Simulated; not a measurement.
# H_O in MgO (Fm-3m), charge −1, part 2 of 2

Wanted: the geometry of H_O at charge −1 in MgO (Fm-3m), and the states that it brings. We take a cell of 54 host atoms with 1 O taken out and 1 H put in.

Plane-wave PAW DFT, PBEsol; relaxation and single points of a defect supercell at fixed charge in a uniform background.

So far: The starting structure; Geometry, PBEsol.

## Step 3: Single point

Level of this step: plane-wave PAW DFT, PBEsol; single point of a charged defect supercell on the structure relaxed with PBEsol; PAW set soft_1.

The relaxed structure is kept and the sampling changed to a 2×2×2 shifted mesh. This run also reports how far each state near the gap is spread.

The sampling is now a 2×2×2 shifted mesh.

The input, qm1.point/input.yaml:

```yaml
crystal:
  checkpoint: "../qm1.relax_smeared.run"
  host: checkpoint
total_charge: -1
basis:
  ecutwfc: 420
  xc_grid: 2
hamiltonian:
  xc: pbesol
  pseudopotentials: { kind: paw, paw: { folder: soft_1 }, xc_functional: pbe }
kpoints:
  mp_grid: { grid: [2, 2, 2], shift: [0.5, 0.5, 0.5] }
scf:
  occupations: { method: fermi_dirac, width: 0.01 }
  max_iter: 100
output:
  forces: true
  eigenvalues: true
  charged_corrections:
    epsilon: 3.24
    static_epsilon: 10.37
    defect_position: [0.5, 0.5, 0.5]
  eigenstates: { localisation: true }
  populations: true
  band_densities: [{ bands: [v1, v1] }, { bands: [c1, c1] }]
  write_density: true
  write_potential: true
  volumetric_format: npy
checkpoint:
  read: "../qm1.relax_smeared.run"
  write: "../qm1.point.run"
  compress: false
  write_wavefunctions: false
  write_every: 100000
```

Launch:

```sh
> dft run input.yaml --threads 4 --pin off --max-ram 7536MiB --backend cpu --events-out ev --progress --plain --runs-dir out
```

Numbers of over 12 decimals in the logs are rounded to 6 here.

The program printed:

```text
[...]
Warning: the atoms were moved onto the symmetric positions of the space group found under crystal.symmetry.tolerance 1.0e-5 (fractional; [...]
Warning: at least one further symmetry operation maps every atom of the structure, as the run holds it, onto an atom to within 2.55e-5 (fractional), and is not used: no operation is sought that the atoms, as the run holds them, miss by more than 2.00e-5, [...]
Warning: 2 further operations each map every atom onto an atom to within the bar at which the run's group was sought, crystal.symmetry.tolerance = 1.0e-5 (fractional) or twice it, and were not used: together with those that the run uses (2 unitary) they do [...]
Warning: crystal.symmetry: narrowed to the stabiliser of the k-point mesh — unitary ops 2 → 1; [...]
Warning: checkpoint.read: the run can stay near the saved state's solution: 46 site(s) moved relative to the saved geometry (max |Δs| = 8.052e-6 fractional); [...]
crystal.checkpoint: the structure is that of <dir>, a `relax` run, at its step 5: its result, under pbesol at a charge of -1 e; 54 atoms read, 0 with a starting moment; crystal.structure_sha256 for this input is
[...]
Crystal: 54 atoms, lattice volume = 505.423 Å³
Basis set: ecut = 420 eV, 9841 PW (Γ), exchange–correlation on 120×120×120 points (8 copies of the dense FFT grid, shifted against one another)
Bands: 268, of which v1, the nominal top of the filled ones, is band 214 counted from 1 (213 counted from 0)
Symmetry: 1 space group operations
k-points: 4 of 8 (time reversal used)
[...]
iter 1 solved again at ethr=2.05e-4 eV; its pass at ethr=3.10e-3 eV (dr2=8.78e-1 eV) is discarded
[...]
SCF iter   7: F=-66284.642959 eV  HF=-66284.642959 eV  |F-HF|=1.38e-8  |Δ(HF+E_count)|=   1.49e-7  Δρ=2.49e-6  dr2=2.91e-8  ethr=2.34e-11  ⟨swp⟩=16.8  Hψ=8951  notcnv=0
SCF 1 converged in 7 iterations: F = -66284.642959 eV  dr2 = 2.91e-8
[...]
SCF converged after 7 iterations
Free energy (F): -66284.642959 eV
[...]
Internal energy: -66284.642959 eV  (E = F + TS)
E sigma→0 (E₀):  -66284.642959 eV
Fermi energy:    13.762643 eV
[...]
--- Forces (eV/Å), atoms counted from 1 ---
  atom   1  Mg     0.00002248     0.00022301    -0.00001055
  atom   2  O     -0.02488401    -0.02489210    -0.02494899
  [... 13 atoms left out ...]
  atom  16  O      0.25593308    -0.25599445     0.00010326
  [... 9 atoms left out ...]
  atom  26  O     -0.24307437    -0.24304867    -0.08225698
  [... 1 atom left out ...]
  atom  28  H     -0.00016537     0.00057944     0.00037856
  atom  29  Mg     0.09177567     0.09190391     0.62522374
  [... 2 atoms left out ...]
  atom  32  O     -0.00002653    -0.25605021     0.25610450
  atom  33  Mg     0.09187781     0.62555673     0.09194565
  [... 1 atom left out ...]
  atom  35  Mg    -0.62521013    -0.09195658    -0.09181285
  [... 9 atoms left out ...]
  atom  45  Mg     0.62598272     0.09196682     0.09194668
  [... 1 atom left out ...]
  atom  47  Mg    -0.09196348    -0.62517385    -0.09192917
  [... 3 atoms left out ...]
  atom  51  Mg    -0.09198221    -0.09188727    -0.62596986
  [... 3 atoms left out ...]
  max |Σ_I F_I| component: 7.88e-6 eV/Å
--- Charged-cell corrections in eV (Makov–Payne, q = -1.000 e, ε = 3.240 of the electrons, 10.370 with the ions) ---
[...]
E_corr1          = +0.805746  (monopole, q²α_M/2εL)
  F Makov-Payne    = n/a  (the rows are of the electrons' constant alone; dft place-levels tells what screens the charge)
[...]
--- Band table (eV) ---
[...]
[... further k-points left out ...]
--- Löwdin populations: 54 sites ---
  site symbol       q [e]
     0     Mg      8.4945
     1      O      7.3957
  [... 13 atoms left out ...]
    15      O      7.3914
  [... 9 atoms left out ...]
    25      O      7.3915
  [... 1 atom left out ...]
    27      H      1.6362
    28     Mg      8.5363
  [... 2 atoms left out ...]
    31      O      7.3914
    32     Mg      8.5363
  [... 1 atom left out ...]
    34     Mg      8.5363
  [... 9 atoms left out ...]
    44     Mg      8.5363
  [... 1 atom left out ...]
    46     Mg      8.5363
  [... 3 atoms left out ...]
    50     Mg      8.5363
  [... 3 atoms left out ...]
  spilling = 0.009773 (of n_electrons = 428.000000)
--- Band densities, each state counted as filled ---
  window                                       electrons  max residual (eV)  cut levels
  bands: [v1, v1]                               2.000000             2.9e-9           0
  bands: [c1, c1]                               2.000000             3.7e-4           0
```

It took 32 s on 4 threads of Arm Neoverse V2, shared host; peak memory 2.6 GiB.

Under PBEsol at a 2×2×2 shifted mesh the largest force component on this structure is 0.63 eV/Å, so it isn't at rest in these settings.

From eigenstates.tsv, first k-point; energies on the run's zero. The participation number counts the atoms that a state is spread over, of 54; bands count from 0.

```tsv
spin	band	energy (eV)	occupation	participation	largest share on	share
both	208	7.415	2.00	24.6	O26	0.07
both	209	7.415	2.00	24.6	O22	0.06
both	210	7.439	2.00	21.1	H28	0.14
both	211	7.660	2.00	27.1	O2	0.06
both	212	7.660	2.00	27.1	O12	0.06
both	213	12.918	2.00	52.7	H28	0.03
both	214	14.242	0.00	24.7	H28	0.14
both	215	14.606	0.00	13.4	H28	0.21
both	216	14.606	0.00	13.4	H28	0.21
both	217	15.148	0.00	43.1	H28	0.08
both	218	15.427	0.00	51.9	O2	0.03
```

Under PBEsol at the first k-point of a 2×2×2 shifted mesh, the highest filled state is spread over 53 of 54 atoms, and the lowest empty one, 1.32 eV above it, is spread over 25 of 54 atoms.

Löwdin populations of the atoms near the centre, and their excess over far atoms of the same element, which can also hold differences between inequivalent host sites (the log counts sites from 0):

```tsv
atom	distance from the centre (Å)	electrons	excess
H28	0.01	1.636	-
Mg33	2.20	8.536	0.028
Mg51	2.20	8.536	0.028
Mg35	2.20	8.536	0.028
Mg45	2.21	8.536	0.028
Mg29	2.21	8.536	0.028
Mg47	2.21	8.536	0.028
O32	2.94	7.391	-0.007
```

Smooth density of the highest filled band in the ac plane at fractional y = 0.500, through the centre, with atoms of O and H within 0.45 Å of it.

Ten steps, logarithmic in the rise over the least value, from '_' (0.000 Å⁻³) to '@' (0.055 Å⁻³), each cell a mean:
```
++++==----======--::::::--========--::..::==++++**
++--::::::::--==--....--::::======::__----::--++++
==::==####==::----..==####++::--==::..**%%**----++
==::==%%@@%%--::--::==%%@@%%++::----..++@@@@**::--
==--::##@@%%++..====::++%%%%**..----::::##%%##--::
--==::::++**--::++++==::--==--__::----::::++++::..
--==----....::==******++--..____::--==--::..____::
----------==++**######**++==--::::----------------
--::....::==++**########**++==----::....::--======
--__::==--::++**########**++====--::__::--::--====
--..++%%%%==--++**######**++======::__++##**----==
==::==%%@@##::--++******####++++++==..==%%@@**::--
==--::**%%##--..==++++++**##******++--::%%@@##::::
====----++++::__--======++**######**++--==****::::
======--::..__..::--====++**########**++--....__::
--======----::::------==++**########**++==--::::--
--::..::----------::..::--++**##****==--::----==--
--..::--..::------..__....::==****==::::--::::--==
--..++##**--::----..--****++::====--..**%%##--::==
==::++%%@@##::::--::--##@@@@++::----..**@@@@**::--
==--::**@@%%==..----::++%%@@##::::--::==%%@@##::--
++++--::++**--..--====::==++++..::----::--++==::==
++++++==::..__::--======--..__..::--==----::::--++
**++++====--------==========------------======++++
```
Columns run along a (8.9 Å), rows up along c (8.9 Å). Atoms in or near the plane, at fractional coordinates: O at (0.17, 0.17), O at (0.17, 0.50), O at (0.17, 0.83), O at (0.50, 0.17), H at (0.50, 0.50), O at (0.50, 0.83), O at (0.83, 0.17), O at (0.83, 0.50), O at (0.83, 0.83).

Smooth density of the lowest empty band in the ac plane at fractional y = 0.500, through the centre, with atoms of O and H within 0.45 Å of it.

Ten steps, logarithmic in the rise over the least value, from '0' (0.00 Å⁻³) to '9' (0.12 Å⁻³), each cell a mean:
```
1000112233444554432111111
1002201222233444421221111
1024530110156423321454111
1136752011268731221576411
1125642022169961221367521
2101320023336761122134311
2211000024554321222210012
3221122113567665432222233
4310123432467887631012344
4322214554257888742431345
5445653566546888753785245
5446995577765678764898535
5435896478886457764587534
5542465368887634665234334
4443111257888752344310023
3433221245677764223321123
2211122333345665310111122
2112112221254344310011012
1136631220489723310245211
1136762122279841210466511
1113663123236740110266420
1111342134434431121023200
1111111234544433222111000
1111111234455544332111111
```
Columns run along a (8.9 Å), rows up along c (8.9 Å). Atoms in or near the plane, at fractional coordinates: O at (0.17, 0.17), O at (0.17, 0.50), O at (0.17, 0.83), O at (0.50, 0.17), H at (0.50, 0.50), O at (0.50, 0.83), O at (0.83, 0.17), O at (0.83, 0.50), O at (0.83, 0.83).

Valence density in the ac plane at fractional y = 0.500, through the centre, with atoms of O and H within 0.45 Å of it. It is the smooth field of the valence electrons, not physical close to the nuclei.

Values in e/Å³, 13 rows by 16 columns, each cell a mean:
```
0.2 0.5 0.5 0.2 0.1 0.1 0.4 0.6 0.3 0.1 0.1 0.3 0.6 0.5 0.2 0.1
0.2 1.4 4.3 2.3 0.3 0.2 0.8 3.7 3.2 0.5 0.1 0.4 2.7 4.5 1.2 0.2
0.1 0.6 3.6 4.5 1.0 0.2 0.3 2.5 5.1 1.7 0.2 0.2 1.3 4.6 2.8 0.4
0.1 0.1 0.4 0.8 0.5 0.2 0.1 0.3 0.7 0.6 0.2 0.1 0.2 0.5 0.7 0.3
0.2 0.3 0.3 0.2 0.1 0.1 0.1 0.1 0.1 0.1 0.1 0.2 0.3 0.2 0.1 0.1
0.2 1.2 2.8 1.2 0.2 0.1 0.2 0.5 0.3 0.1 0.1 0.5 2.1 2.4 0.5 0.1
0.2 0.9 5.0 4.8 0.8 0.1 0.2 0.6 1.0 0.3 0.1 0.3 2.4 6.2 2.5 0.3
0.1 0.2 0.7 1.5 0.7 0.2 0.1 0.2 0.3 0.2 0.1 0.1 0.3 1.2 1.2 0.4
0.1 0.2 0.2 0.2 0.2 0.1 0.2 0.2 0.1 0.1 0.1 0.2 0.2 0.2 0.2 0.1
0.2 0.9 1.3 0.5 0.1 0.2 0.6 1.5 0.9 0.2 0.1 0.4 1.4 1.2 0.3 0.1
0.2 1.5 5.7 3.7 0.5 0.1 0.7 4.3 5.4 1.1 0.2 0.4 3.0 6.1 2.0 0.2
0.1 0.3 1.9 2.8 0.8 0.2 0.2 1.0 2.7 1.3 0.3 0.1 0.6 2.4 1.9 0.4
0.1 0.1 0.2 0.3 0.3 0.1 0.1 0.1 0.2 0.3 0.2 0.1 0.1 0.2 0.3 0.2
```
Columns run along a (8.9 Å), rows up along c (8.9 Å). Atoms in or near the plane, at fractional coordinates: O at (0.17, 0.17), O at (0.17, 0.50), O at (0.17, 0.83), O at (0.50, 0.17), H at (0.50, 0.50), O at (0.50, 0.83), O at (0.83, 0.17), O at (0.83, 0.50), O at (0.83, 0.83).

From the caveats of place-levels on the PBEsol run of this state at a 2×2×2 shifted mesh, each cut to its opening words:

- charge −1: it parts from the run at its places by a charge that spreads by about 2.7 Å along one vector (1.3 Å or more is wide), by its potential at epsilon 3.24, taken [...]
- charge −1: a band-filling correction moves a carrier to the host's band edge, which changes its energy by -1.843 eV
- charge −1: its alignment with the host at atomic sites is doubtful: the cell is too small to show whether the defect's potential has decayed: take a larger one
- charge −1: the host's ions (past the first shell or, of a walk that freed a part, those that it held) aren't shown at rest: they stand up to 0.036 Å off their sites, 0.80 [...]

## Step 4: Summary of results

```yaml
charge: −1
total_moment: none, the run has no spin polarisation
energy_gained_in_the_first_finished_relaxation_of_this_state_as_set_up: 1.35 eV, from the randomly displaced start
largest_displacement_from_the_ideal_sites: 0.10 Å
neighbours_of_h28: Mg 2.21, Mg 2.21, Mg 2.21, Mg 2.21, Mg 2.21, Mg 2.21 Å
move_of_h28_off_its_site: 0.00 Å
highest_filled_state_at_the_first_k_point: spread over 53 of 54 atoms
lowest_empty_state_at_the_first_k_point: 1.32 eV above it, spread over 25 of 54 atoms
```

**Reading.** At charge −1 the cell relaxes by 1.35 eV from its start (a figure that depends in part on that start) in its first finished relaxation; after the last one (PBEsol) atoms stand up to 0.10 Å from the ideal sites; at the first k-point the highest filled state is spread over 53 of 54 atoms and the lowest empty one lies 1.32 eV above it. place-levels (PBEsol) holds charge −1 at 0 μB, and puts (+1/−1) at 4.63 eV (with band filling) above the valence top, with a gap of 4.62 eV. The energy fell by 1.349 eV from the randomly displaced start; against the sites as typed, Mg45 ends farthest off, by 0.10 Å, once the mean shift is taken out. Against a neutral run at the same places, place-levels reads the difference in charge as wide (2.72 Å where it is widest against the cell, wide from 1.26 Å); the carrier so read can be that of either run. Under PBEsol at a 2×2×2 shifted mesh, the place-levels run that reads this state adds a band-filling term of -1.84 eV, which it does where it finds carriers beyond a band edge of the host. Limits: the images are only 8.9 Å apart; PBEsol makes the gap too small and tends to spread out bound carriers; force components of up to 0.63 eV/Å remain in a run at the final settings.

[Logs are printed without paths, hosts, clocks, repeated set-up lines and the standing remarks that a program may print on its own settings, such as how far it seeks lower states.]

[Hosts, paths, dates, database ids (printed as entryN), source tags and the programs' standing remarks are cut or masked in the printed files.]

[A defect's name tells the site on which it was built; relaxed atoms can leave that site.]

[For some hosts the program warned that the k-mesh of the response run may be too coarse for force constants and the static dielectric constant; such warnings are not shown here.]
